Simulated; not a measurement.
# Phonons of SrNbO3 (Pm-3m) against volume, part 2 of 2

Does SrNbO3 (Pm-3m) expand much on heating, by its phonons?

DFT PBEsol, scalar-relativistic, plane waves, PAW; PAW set soft_1.

So far, highest frequency on the path or at a solved wavevector (cm⁻¹): step 2 (response at finite wavevector) 772.

### Step 4. Phonons at the other volume, volume ratio 0.97

The phonons are repeated at this volume on the same k and q meshes.

Contents of input.yaml:

```yaml
crystal:
  lattice:
    - [3.9774012251, 0.0, 0.0]
    - [0.0, 3.9774012251, 0.0]
    - [0.0, 0.0, 3.9774012251]
  atoms:
    - { symbol: Sr, position: [0.5, 0.5, 0.5] }
    - { symbol: Nb, position: [0.0, 0.0, 0.0] }
    - { symbol: O, position: [0.0, 0.5, 0.0] }
    - { symbol: O, position: [0.0, 0.0, 0.5] }
    - { symbol: O, position: [0.5, 0.0, 0.0] }
kpoints:
  mp_grid: { grid: [12, 12, 12] }
hamiltonian:
  xc: pbesol
  pseudopotentials: { kind: paw, paw: { folder: soft_1 }, xc_functional: pbe }
scf:
  occupations: { method: methfessel_paxton, width: 0.2 }
output:
  eigenvalues: true
phonons:
  method: dfpt
  qmesh: [4, 4, 4]
  temperatures: { t_max: 1000, t_step: 50 }
  qpath:
    path:
      - [[0.0, 0.0, 0.0], [0.0, 0.5, 0.0], [0.5, 0.5, 0.0], [0.0, 0.0, 0.0], [0.5, 0.5, 0.5], [0.0, 0.5, 0.0]]
      - [[0.5, 0.5, 0.5], [0.5, 0.5, 0.0]]
    npoints: 10
```

Run with:

```sh
dft run input.yaml --threads 4 --pin off --max-ram 10240MiB --backend cpu --events-out ev --progress --plain --runs-dir out
```

Numbers of over 12 decimals in the logs are rounded to 6 here.

The log of the run:

```text
[...]
Crystal: 5 atoms, lattice volume = 62.921 Å³
Basis set: ecut = 420 eV, 1237 PW (Γ), exchange–correlation on 54×54×54 points (8 copies of the dense FFT grid, shifted against one another)
Bands: 26, of which v1, the nominal top of the filled ones, is band 21 counted from 1 (20 counted from 0)
Symmetry: 48 space group operations
k-points: 84 of 1728
[...]
SCF iter   1: F=—  HF=-9677.737405 eV  |F-HF|=—  |Δ(HF+E_count)|=         —  Δρ=5.72e-2  dr2=2.27e0  ethr=3.10e-3  ⟨swp⟩=7.3  Hψ=26886  notcnv=0
[...]
SCF iter  11: F=-9677.181073 eV  HF=-9677.181073 eV  |F-HF|=3.64e-12  |Δ(HF+E_count)|=  1.44e-10  S|Δr|=    0.00e0  Δρ=1.19e-7  dr2=6.64e-12  ethr=1.00e-12  ⟨swp⟩=12.5  Hψ=16159  notcnv=0
SCF 1 converged in 11 iterations: F = -9677.181073 eV  dr2 = 6.64e-12
[...]
NSCF: frozen V_eff on 84 k-points
[...]
SCF converged after 11 iterations
[...]
Free energy (F): -9677.181073 eV
[...]
Internal energy: -9677.183906 eV  (E = F + TS)
E sigma→0 (E₀):  -9677.181781 eV
Entropy (-TS):   0.002833 eV (0.567 meV/atom)
Fermi energy:    14.247490 eV
[...]
--- Band table (eV; the first three rows and the last of 84) ---
  k-point 0: bands = [... 17 lower, 10.0326, 10.0326, 10.0326, 12.8644, 12.8644, 12.8644, 15.7276, 15.7276, ... 6 higher]
  k-point 1: bands = [... 17 lower, 9.7629, 9.9988, 9.9988, 12.8840, 13.0764, 13.0764, 15.8346, 15.8489, ... 6 higher]
  k-point 2: bands = [... 17 lower, 9.1667, 9.9376, 9.9376, 12.9387, 13.6139, 13.6139, 16.1328, 16.1787, ... 6 higher]
  k-point 83: bands = [... 17 lower, 10.3963, 10.3963, 10.3963, 17.0689, 17.0689, 17.0689, 17.1172, 17.1172, ... 6 higher]
[...]
ASR residual: 3.643e-4 → 0.000e0 eV/Å²; symmetrization residual: 3.303e-6 eV/Å²
  ASR residual per site (eV/Å²): 1.80e-4 3.47e-4 3.64e-4 3.64e-4 3.64e-4
[...]
--- Phonons (arbitrary-q DFPT): 10 irreducible q on the 4×4×4 mesh ---
[...]
interpolated dispersion: 62 rows × 15 modes
[...]
```

Run time: 14 min. Hardware: 4 threads of Intel Xeon 6975P-C (Granite Rapids), shared host; peak memory 5.8 GiB.

This step gave:

- sum-rule residual before enforcement: 3.64e-4 eV/Å²
- lowest frequency on the path: -114.8 cm⁻¹
- highest frequency on the path or at a solved wavevector: 818.2 cm⁻¹
- highest optical mode at the zone centre (no LO-TO term): 666.1 cm⁻¹
- lowest optical zone-centre mode: 102.8 cm⁻¹
- lowest mode on the q mesh (acoustic modes at Γ apart): -114.8 cm⁻¹

Frequencies (cm⁻¹) solved at each irreducible wavevector; negative means imaginary. Frequencies by wavevector, by row:

| q in reciprocal lattice units | star | mode 1 | mode 2 | mode 3 | mode 4 | mode 13 | mode 14 | mode 15 |
| --- | --- | --- | --- | --- | --- | --- | --- | --- |
| 0 0 0 | 1 | 0 | 0 | 0 | 102.8 | 666.1 | 666.1 | 666.1 |
| 0 0 0.25 | 6 | 60.9 | 60.9 | 106 | 106 | 659.4 | 659.4 | 698.4 |
| 0 0 -0.5 | 3 | 81.1 | 81.1 | 112.1 | 112.1 | 652.6 | 652.6 | 684.1 |
| 0 0.25 0.25 | 12 | 74.5 | 87.6 | 110.6 | 120.6 | 652.5 | 692 | 704.2 |
| 0 0.25 -0.5 | 12 | 79.5 | 91.5 | 114.6 | 126.3 | 645.5 | 688.8 | 726.9 |
| 0 -0.5 -0.5 | 3 | -114.8 | 79.2 | 101.8 | 101.8 | 638.6 | 690.9 | 757.3 |
| 0.25 0.25 0.25 | 8 | 91.2 | 91.2 | 100.6 | 152.9 | 691.3 | 691.3 | 709.5 |
| 0.25 0.25 -0.5 | 12 | 90.8 | 95 | 106.7 | 123.7 | 694.2 | 701.6 | 750.4 |
| 0.25 -0.5 -0.5 | 6 | -114.1 | 94.8 | 104.7 | 104.7 | 708 | 722.1 | 786 |
| -0.5 -0.5 -0.5 | 1 | -112 | -112 | -112 | 107.8 | 739.7 | 739.7 | 818.2 |

The highest optical mode at the zone centre (no LO-TO term) is 666.1 cm⁻¹, +48.0 cm⁻¹ against the base run.

### Step 5. Relaxing at another volume, volume ratio 1.03

The volume is scaled by 1.03 and held; symmetry leaves nothing to relax, so this is a single point. The modes can then be followed against volume.

input.yaml, the sections that differ from step 4:

```yaml
crystal:
  lattice:
    - [4.0577744194, 0.0, 0.0]
    - [0.0, 4.0577744194, 0.0]
    - [0.0, 0.0, 4.0577744194]
  atoms:
    - { symbol: Sr, position: [0.5, 0.5, 0.5] }
    - { symbol: Nb, position: [0.0, 0.0, 0.0] }
    - { symbol: O, position: [0.0, 0.5, 0.0] }
    - { symbol: O, position: [0.0, 0.0, 0.5] }
    - { symbol: O, position: [0.5, 0.0, 0.0] }
output:
  forces: true
  stress: true
  eigenvalues: true
# kpoints, hamiltonian, scf: as in step 4
# phonons: removed
```

The log of the run:

```text
[...]
Crystal: 5 atoms, lattice volume = 66.813 Å³
Basis set: ecut = 420 eV, 1309 PW (Γ), exchange–correlation on 60×60×60 points (8 copies of the dense FFT grid, shifted against one another)
Bands: 26, of which v1, the nominal top of the filled ones, is band 21 counted from 1 (20 counted from 0)
Symmetry: 48 space group operations
[...]
k-points: 84 of 1728
[...]
k-point 0: bands = [... 17 lower, 9.1442, 9.1442, 9.1442, 11.9325, 11.9325, 11.9325, 14.6423, 14.8245, ... 6 higher]
  k-point 1: bands = [... 17 lower, 8.8981, 9.1096, 9.1096, 11.9496, 12.1266, 12.1266, 14.7965, 14.9276, ... 6 higher]
  k-point 2: bands = [... 17 lower, 8.3591, 9.0479, 9.0479, 11.9976, 12.6185, 12.6185, 15.1408, 15.2342, ... 6 higher]
  k-point 83: bands = [... 17 lower, 9.5644, 9.5644, 9.5644, 15.7403, 15.7403, 15.7403, 16.0622, 16.0622, ... 6 higher]
[key lines of the parts left out:]
SCF converged after 9 iterations
Free energy (F): -9677.184727 eV
Fermi energy:    13.189651 eV
P = ⅓ Tr σ = -5.2349 GPa (-52.349 kbar)
```

The job ended after 1.6 s (4 threads; peak memory 0.5 GiB; 5.5 s of CPU time).

This step gave:

```yaml
pressure: -5.235 GPa
volume_per_atom: 13.36 Å³
```

The run ends at a pressure of -5.23 GPa.

### Step 6. Phonons at the other volume, volume ratio 1.03

The phonons are repeated at this volume on the same k and q meshes.

Changes to input.yaml since step 5:

```diff
@@ -19,4 +19,11 @@
 output:
-  forces: true
-  stress: true
   eigenvalues: true
+phonons:
+  method: dfpt
+  qmesh: [4, 4, 4]
+  temperatures: { t_max: 1000, t_step: 50 }
+  qpath:
+    path:
+      - [[0.0, 0.0, 0.0], [0.0, 0.5, 0.0], [0.5, 0.5, 0.0], [0.0, 0.0, 0.0], [0.5, 0.5, 0.5], [0.0, 0.5, 0.0]]
+      - [[0.5, 0.5, 0.5], [0.5, 0.5, 0.0]]
+    npoints: 10
```

The log of the run:

```text
[...]
Crystal: 5 atoms, lattice volume = 66.813 Å³
Basis set: ecut = 420 eV, 1309 PW (Γ), exchange–correlation on 60×60×60 points (8 copies of the dense FFT grid, shifted against one another)
Bands: 26, of which v1, the nominal top of the filled ones, is band 21 counted from 1 (20 counted from 0)
Symmetry: 48 space group operations
k-points: 84 of 1728
[...]
k-point 83: bands = [... 17 lower, 9.5643, 9.5643, 9.5643, 15.7402, 15.7402, 15.7402, 16.0622, 16.0622, ... 6 higher]
[...]
ASR residual: 6.302e-5 → 0.000e0 eV/Å²; symmetrization residual: 3.332e-6 eV/Å²
  ASR residual per site (eV/Å²): 2.10e-5 6.30e-5 3.97e-5 3.97e-5 3.97e-5
[...]
--- Phonons (arbitrary-q DFPT): 10 irreducible q on the 4×4×4 mesh ---
[...]
interpolated dispersion: 62 rows × 15 modes
[...]
[key lines of the parts left out:]
SCF converged after 12 iterations
Free energy (F): -9677.184727 eV
Fermi energy:    13.189579 eV
```

Wall time 15 min (4 threads); peak memory 6.1 GiB; 58 min of CPU time.

This step gave:

* sum-rule residual before enforcement: 6.30e-5 eV/Å²
* lowest frequency on the path: -74.47 cm⁻¹
* highest frequency on the path or at a solved wavevector: 727.5 cm⁻¹
* highest optical mode at the zone centre (no LO-TO term): 572.5 cm⁻¹
* lowest optical zone-centre mode: 73.93 cm⁻¹
* lowest mode on the q mesh (acoustic modes at Γ apart): -74.47 cm⁻¹

Frequencies (cm⁻¹) solved at each irreducible wavevector; negative means imaginary. Frequencies by wavevector, by row:

| q in reciprocal lattice units | star | mode 1 | mode 2 | mode 3 | mode 4 | mode 13 | mode 14 | mode 15 |
| --- | --- | --- | --- | --- | --- | --- | --- | --- |
| 0 0 0 | 1 | 0 | 0 | 0 | 73.9 | 572.5 | 572.5 | 572.5 |
| 0 0 0.25 | 6 | 52.2 | 52.2 | 87.8 | 87.8 | 564.4 | 564.4 | 604.9 |
| 0 0 -0.5 | 3 | 59.4 | 59.4 | 108.8 | 108.8 | 555.6 | 555.6 | 587.7 |
| 0 0.25 0.25 | 12 | 57.4 | 70.2 | 94.2 | 114.1 | 556.1 | 596.7 | 610.5 |
| 0 0.25 -0.5 | 12 | 59 | 71.2 | 98.8 | 137.1 | 547.1 | 591.6 | 633 |
| 0 -0.5 -0.5 | 3 | -74.5 | 59.9 | 82.5 | 82.5 | 538.3 | 591.5 | 664.4 |
| 0.25 0.25 0.25 | 8 | 72.2 | 72.2 | 83.5 | 141.6 | 595.5 | 595.5 | 615.8 |
| 0.25 0.25 -0.5 | 12 | 71.5 | 74.3 | 89 | 136.4 | 597.5 | 605.7 | 657.3 |
| 0.25 -0.5 -0.5 | 6 | -73.5 | 75.1 | 84.9 | 84.9 | 612.2 | 626.4 | 694.1 |
| -0.5 -0.5 -0.5 | 1 | -70.4 | -70.4 | -70.4 | 87.2 | 645.4 | 645.4 | 727.5 |

The highest optical mode at the zone centre (no LO-TO term) is 572.5 cm⁻¹, -45.6 cm⁻¹ against the base run.

### Step 7. Grüneisen parameters

The Grüneisen parameter of a mode is minus the logarithmic change of its frequency with volume, −d ln ω / d ln V; weighted by heat capacity it gives the expansion.

This step gave:

```yaml
bulk_modulus: 189.8 GPa
```

The phonon branches at the labelled points (cm⁻¹):

| point | branch 1 | branch 2 | branch 3 | branch 4 | branch 12 | branch 13 | branch 14 | branch 15 |
| --- | --- | --- | --- | --- | --- | --- | --- | --- |
| Γ | 0 | 0 | 0 | 89 | 360 | 618 | 618 | 618 |
| halfway | 58 | 58 | 96 | 96 | 415 | 611 | 611 | 651 |
| X | 70 | 70 | 111 | 111 | 458 | 603 | 603 | 635 |
| halfway | 69 | 81 | 106 | 133 | 443 | 596 | 639 | 679 |
| M | -95 | 70 | 92 | 92 | 407 | 588 | 640 | 710 |
| halfway | 67 | 79 | 102 | 117 | 412 | 603 | 643 | 656 |
| Γ | 0 | 0 | 0 | 89 | 360 | 618 | 618 | 618 |
| halfway | 82 | 82 | 92 | 148 | 407 | 642 | 642 | 662 |
| R | -92 | -92 | -92 | 98 | 397 | 692 | 692 | 772 |
| halfway | 81 | 85 | 98 | 134 | 430 | 645 | 653 | 703 |
| X | 70 | 70 | 111 | 111 | 458 | 603 | 603 | 635 |
| jump to R | -92 | -92 | -92 | 98 | 397 | 692 | 692 | 772 |
| halfway | -94 | 85 | 95 | 95 | 402 | 659 | 673 | 739 |
| M | -95 | 70 | 92 | 92 | 407 | 588 | 640 | 710 |

The same for volume x 0.97:

| point | branch 1 | branch 2 | branch 3 | branch 4 | branch 12 | branch 13 | branch 14 | branch 15 |
| --- | --- | --- | --- | --- | --- | --- | --- | --- |
| Γ | 0 | 0 | 0 | 103 | 364 | 666 | 666 | 666 |
| X | 81 | 81 | 112 | 112 | 463 | 653 | 653 | 684 |
| M | -115 | 79 | 102 | 102 | 413 | 639 | 691 | 757 |
| Γ | 0 | 0 | 0 | 103 | 364 | 666 | 666 | 666 |
| R | -112 | -112 | -112 | 108 | 402 | 740 | 740 | 818 |
| X | 81 | 81 | 112 | 112 | 463 | 653 | 653 | 684 |
| R | -112 | -112 | -112 | 108 | 402 | 740 | 740 | 818 |
| M | -115 | 79 | 102 | 102 | 413 | 639 | 691 | 757 |

The same for volume x 1.03:

| point | branch 1 | branch 2 | branch 3 | branch 4 | branch 12 | branch 13 | branch 14 | branch 15 |
| --- | --- | --- | --- | --- | --- | --- | --- | --- |
| Γ | 0 | 0 | 0 | 74 | 354 | 572 | 572 | 572 |
| X | 59 | 59 | 109 | 109 | 453 | 556 | 556 | 588 |
| M | -74 | 60 | 82 | 82 | 401 | 538 | 592 | 664 |
| Γ | 0 | 0 | 0 | 74 | 354 | 572 | 572 | 572 |
| R | -70 | -70 | -70 | 87 | 392 | 645 | 645 | 728 |
| X | 59 | 59 | 109 | 109 | 453 | 556 | 556 | 588 |
| R | -70 | -70 | -70 | 87 | 392 | 645 | 645 | 728 |
| M | -74 | 60 | 82 | 82 | 401 | 538 | 592 | 664 |

### Step 8. Summary of results

```json
{
  "bulk modulus": "190 GPa"
}
```

In words: No expansion is given, because modes are imaginary at one volume or more. The highest optical mode at Γ goes from 666 to 573 cm⁻¹ as the cell grows, a Grüneisen parameter of 2.52. Branches are matched by rank, so values near crossings are rough. With no gap, or one that is small against the smearing, the frequencies hang on the k mesh and the smearing, most of all near Kohn anomalies. The phonon runs are without spin polarisation, although the cell has an odd electron count. The PAW files were made for PBE and serve the other functionals too.

[Logs are printed without paths, hosts, clocks, repeated set-up lines and the standing remarks that a program may print on its own settings, such as how far it seeks lower states.]

[Hosts, paths, dates, database ids (printed as entryN), source tags and the programs' standing remarks are cut or masked in the printed files.]
